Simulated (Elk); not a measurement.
## MnSb: parallel, opposed and spinless runs

Wanted: the moments of MnSb and the energy of each order that was tried.

Method: PBE; all-electron APW+lo, Dirac cores, scalar-relativistic bands, in Elk 11.2.3 (patched build).

Report form: the programs' logs are mostly left out.

### Step 1. The starting structure

Symmetry: P6_3/mmc, No. 194, hexagonal system. Conventional cell: a = 4.140 Å, b = 4.140 Å, c = 5.790 Å, α = 90.00°, β = 90.00°, γ = 120.00°. Mn has 6 Sb at 2.79 Å and 2 Mn at 2.90 Å nearest. Nearest to Sb lie 6 Mn at 2.79 Å. Farther neighbours are not listed.

### Step 2. Start 1: ferro ++

The parallel start comes first: it fits the smallest cell, keeps the most symmetry and shows whether parallel moments form.

The last three numbers of an atom's line are a seed field in its sphere. It points against the wanted moment and shrinks by the factor reducebf each loop.

Input file elk.in:

```
tasks
  0
  33
  73

xctype
  20

rgkmax
  7.0

nempty
  12

swidth
  0.001837

reducebf
  0.5

epsengy
  1e-05

maxscl
  100

lmaxi
  3

spinpol
  .true.

sppath
  './'

avec
  7.82346615595 0.00000000000 0.00000000000
  -3.91173307798 6.77532043676 0.00000000000
  0.00000000000 0.00000000000 10.94151426158

atoms
  2
  'Mn.in'
  2
  0.0000000000 0.0000000000 0.0000000000   0.000000 0.000000 -0.175000
  0.0000000000 0.0000000000 0.5000000000   0.000000 0.000000 -0.175000
  'Sb.in'
  2
  0.3333333333 0.6666666667 0.2500000000   0.000000 0.000000 0.000000
  0.6666666667 0.3333333333 0.7500000000   0.000000 0.000000 0.000000

ngridk
  8 8 8

plot3d
  0 0 0
  1 0 0
  0 1 0
  0 0 1
  21 21 29
```

Launch:

```console
$ OMP_NUM_THREADS=4 elk
```

It took 10 min on 4 threads of Arm Neoverse N1, shared host; peak memory 0.47 GiB.

Spin moment in the muffin-tin sphere by atom:

```
atom  spin moment in the muffin-tin sphere (μB)
 Mn1                                       3.41
 Mn2                                       3.41
 Sb3                                      -0.16
 Sb4                                      -0.16
```

This step gave:

```yaml
density_of_states_at_the_fermi_level: 2.182 states/eV/cell
moment_between_the_spheres: 0.1805 μB
magnetization: 6.697 μB
final_state: ferromagnetic
```

After 21 cycles the largest moment stands at 3.41 μB.

### Step 3. Start 2: antiferro +-

An opposed order shows whether the pairs that it reverses prefer unlike signs.

Edit elk.in of step 2 so:

```diff
@@ -2,4 +2,2 @@
   0
-  33
-  73
 
@@ -45,3 +43,3 @@
   0.0000000000 0.0000000000 0.0000000000   0.000000 0.000000 -0.175000
-  0.0000000000 0.0000000000 0.5000000000   0.000000 0.000000 -0.175000
+  0.0000000000 0.0000000000 0.5000000000   0.000000 0.000000 0.175000
   'Sb.in'
@@ -53,8 +51 @@
   8 8 8
-
-plot3d
-  0 0 0
-  1 0 0
-  0 1 0
-  0 0 1
-  21 21 29
```

Launch:

```console
$ OMP_NUM_THREADS=4 elk
```

Elapsed: 7.5 min, on 4 threads; peak memory 0.47 GiB; 29 min of CPU time.

Spin moment in the muffin-tin sphere by atom:

```
atom  spin moment in the muffin-tin sphere (μB)
 Mn1                                       3.36
 Mn2                                      -3.36
 Sb3                                       0.00
 Sb4                                       0.00
```

This step gave:

```
density of states at the Fermi level : 4.003 states/eV/cell
moment between the spheres           : 0 μB
magnetization                        : 0 μB
final state                          : antiferromagnetic
```

It lies 105 meV a seeded atom over the first start, and its largest moment is 3.36 μB against 3.41 μB.

### Step 4. Start 3: no spin polarisation

This run holds no moments, which gives a state to set the others against.

Edit elk.in of step 3 so:

```diff
@@ -15,5 +15,2 @@
 
-reducebf
-  0.5
-
 epsengy
@@ -26,5 +23,2 @@
   3
-
-spinpol
-  .true.
 
@@ -42,4 +36,4 @@
   2
-  0.0000000000 0.0000000000 0.0000000000   0.000000 0.000000 -0.175000
-  0.0000000000 0.0000000000 0.5000000000   0.000000 0.000000 0.175000
+  0.0000000000 0.0000000000 0.0000000000   0.000000 0.000000 0.000000
+  0.0000000000 0.0000000000 0.5000000000   0.000000 0.000000 0.000000
   'Sb.in'
```

Launch:

```console
$ OMP_NUM_THREADS=4 elk
```

Run time: 46 s. Hardware: 4 threads; peak memory 0.18 GiB.

This step gave:

| Quantity | Value |
| --- | --- |
| density of states at the Fermi level | 11.66 states/eV/cell |
| final state | non-magnetic (no spin polarisation) |

It lies 976 meV a seeded atom over the first start.

### Step 5. Energies of the orders

These are free energies at a smearing of 0.05 eV, so its entropy term is in the differences. They are divided by the number of seeded atoms, so that cells of unlike size compare.

Orders:

```
               start        final state  typed order kept  energy over the lowest (meV a seeded atom)  largest sphere moment (μB)  net moment (μB a primitive cell)  DOS at the Fermi level (states/eV a primitive cell)  mesh matched  CPU time (s)
            ferro ++      ferromagnetic               yes                                           0                       3.415                             6.697                                                2.182           yes          2327
        antiferro +-  antiferromagnetic               yes                                         105                       3.355                                 0                                                4.003           yes          1734
no spin polarisation       non-magnetic                 -                                       976.2                           0                                 0                                                11.66           yes         172.5
```

### Step 6. Results

* lowest state found: ferromagnetic (typed ferro ++)
* largest site moment: 3.41 μB
* next state: antiferromagnetic, 105 meV a seeded atom higher
* energy gained by spin polarisation: 976 meV a seeded atom

What this shows: The lowest state found is ferromagnetic, reached from the start ferro ++, with moments up to 3.41 μB. The next state costs 105 meV a seeded atom. Forming the largest moments gains far more than ordering them, so they should outlast the ordering temperature. Only 3 starts are shown; other collinear patterns, canted and longer-period orders are not.

[Logs and program files are shortened in this print: banners, set-up blocks, solver, clock and traceback lines can be left out without a mark of their own.]

[Logs are printed without paths, hosts, clocks, repeated set-up lines and the standing remarks that a program may print on its own settings, such as how far it seeks lower states.]

[Hosts, paths, dates, database ids (printed as entryN), source tags and the programs' standing remarks are cut or masked in the printed files.]

[Where a cell is said to come from a database of computed structures, the database is the Materials Project.]
